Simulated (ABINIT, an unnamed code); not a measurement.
## Nd (Neodymium): heat capacity C_V against temperature, fitted and tested on a withheld row

This is not the structure that Nd takes at ambient pressure and room temperature; it is a model or a phase of other conditions.

System: Nd (Neodymium), 2 Nd in the cell, space group P6_3/mmc. Cell as run: a = 3.614, b = 3.614, c = 5.886 Å, angles 90.0, 90.0, 120.0°, 2 atoms.

Method: DFT PBEsol, scalar-relativistic, plane waves, PseudoDojo norm-conserving, 4f in core pseudopotentials (the lanthanide files made for PBE) (ABINIT 10.8.3). Settings shared by all rows: cutoff 22 Ha, 9×9×6 k-mesh, nonlocal form Legendre, Gaussian occupations, smearing width 0.01 Ha, 3×3×2 q-mesh, DOS mesh 14×14×8. The files freeze the 4f shell of Nd into the core, so its moment is left out. These are harmonic frequencies at zero temperature: anharmonic shifts and linewidths and thermal expansion are left out. Spin-orbit coupling is left out, which can matter for the heavy elements here. The 4f electrons are frozen in the core as for a trivalent ion, in files made for PBE, so their moments and any magnetic order are left out. Electron-phonon sums were run after this but are left out, since no second program bore their λ out within 30 %; a λ that a log prints is not taken as a result. The cutoff lies under the value recommended for these files.

Harmonic thermodynamic functions per atom, summed over the density of states scaled to three modes an atom; melting is ignored.

Computed values, one withheld:

| temperature (K) | heat capacity C_V (J/mol-atom/K) |
| --- | --- |
| 0 | 0.00 |
| 50 | 18.05 |
| 100 | 22.87 |
| 200 | 24.40 |
| 300 | ? |
| 400 | 24.81 |
| 500 | 24.86 |
| 600 | 24.88 |
| 700 | 24.90 |
| 800 | 24.91 |
| 900 | 24.92 |
| 1000 | 24.92 |

Q: Fit the rows given and predict the heat capacity C_V at temperature = 300 K.

**Law.** At high temperature the harmonic heat capacity approaches 3R as C_V = 3R (1 − Θ²/20T² + b/T⁴), a parabola in 1/T², with Θ the second-moment Debye temperature. Only rows above 0.85 × 3R are used. In symbols, C_V = c0 + c1 w + c2 w², w = 10⁴/T², with heat capacity C_V in J/mol-atom/K.

**Fit.** Least squares on 9 rows gives c0 = 24.945, c1 = -2.2105 and c2 = 0.13541.

| temperature (K) | w | computed | fit | computed − fit |
| --- | --- | --- | --- | --- |
| 100 | 1 | 22.87 | 22.870 | 0.000 |
| 200 | 0.25 | 24.40 | 24.401 | -0.001 |
| 400 | 0.0625 | 24.81 | 24.807 | 0.003 |
| 500 | 0.04 | 24.86 | 24.857 | 0.003 |
| 600 | 0.027778 | 24.88 | 24.884 | -0.004 |
| 700 | 0.020408 | 24.90 | 24.900 | 0.000 |
| 800 | 0.015625 | 24.91 | 24.910 | 0.000 |
| 900 | 0.012346 | 24.92 | 24.918 | 0.002 |
| 1000 | 0.01 | 24.92 | 24.923 | -0.003 |

The intercept, 24.95, stands against 3R = 24.94 J/(mol K). From the linear term, Θ = √(−20 × 10⁴ c1 / c0) = 133 K.

**Prediction.** At temperature = 300 K, w = 0.11111, so the law predicts 24.701 J/mol-atom/K. The computed value is 24.70 J/mol-atom/K, within one unit of its last digit of the prediction. The row lies between fitted rows, so this is an interpolation. The miss is of the size of the rounding of the printed values.

Wall times in the study that this comes from, which may hold more runs than are used here (ABINIT, PBEsol, Nd, 2 atoms, k-mesh 9×9×6, cutoff 22 Ha), on shared hosts:

| run | q-mesh | hardware | wall time |
| --- | --- | --- | --- |
| single point | – | 4 MPI ranks of Arm Neoverse V1 | 18 s |
| phonons by linear response | 3×3×2 | 4 MPI ranks of Arm Neoverse V1 | 30 min |
| phonon density of states | 3×3×2 | 1 thread of Arm Neoverse V1 | 0.55 s |

Each time is that of one step. Some steps read the files of earlier runs, which need not all be listed here.

[Hosts, paths, dates, database ids (printed as entryN), source tags and the programs' standing remarks are cut or masked in the printed files.]
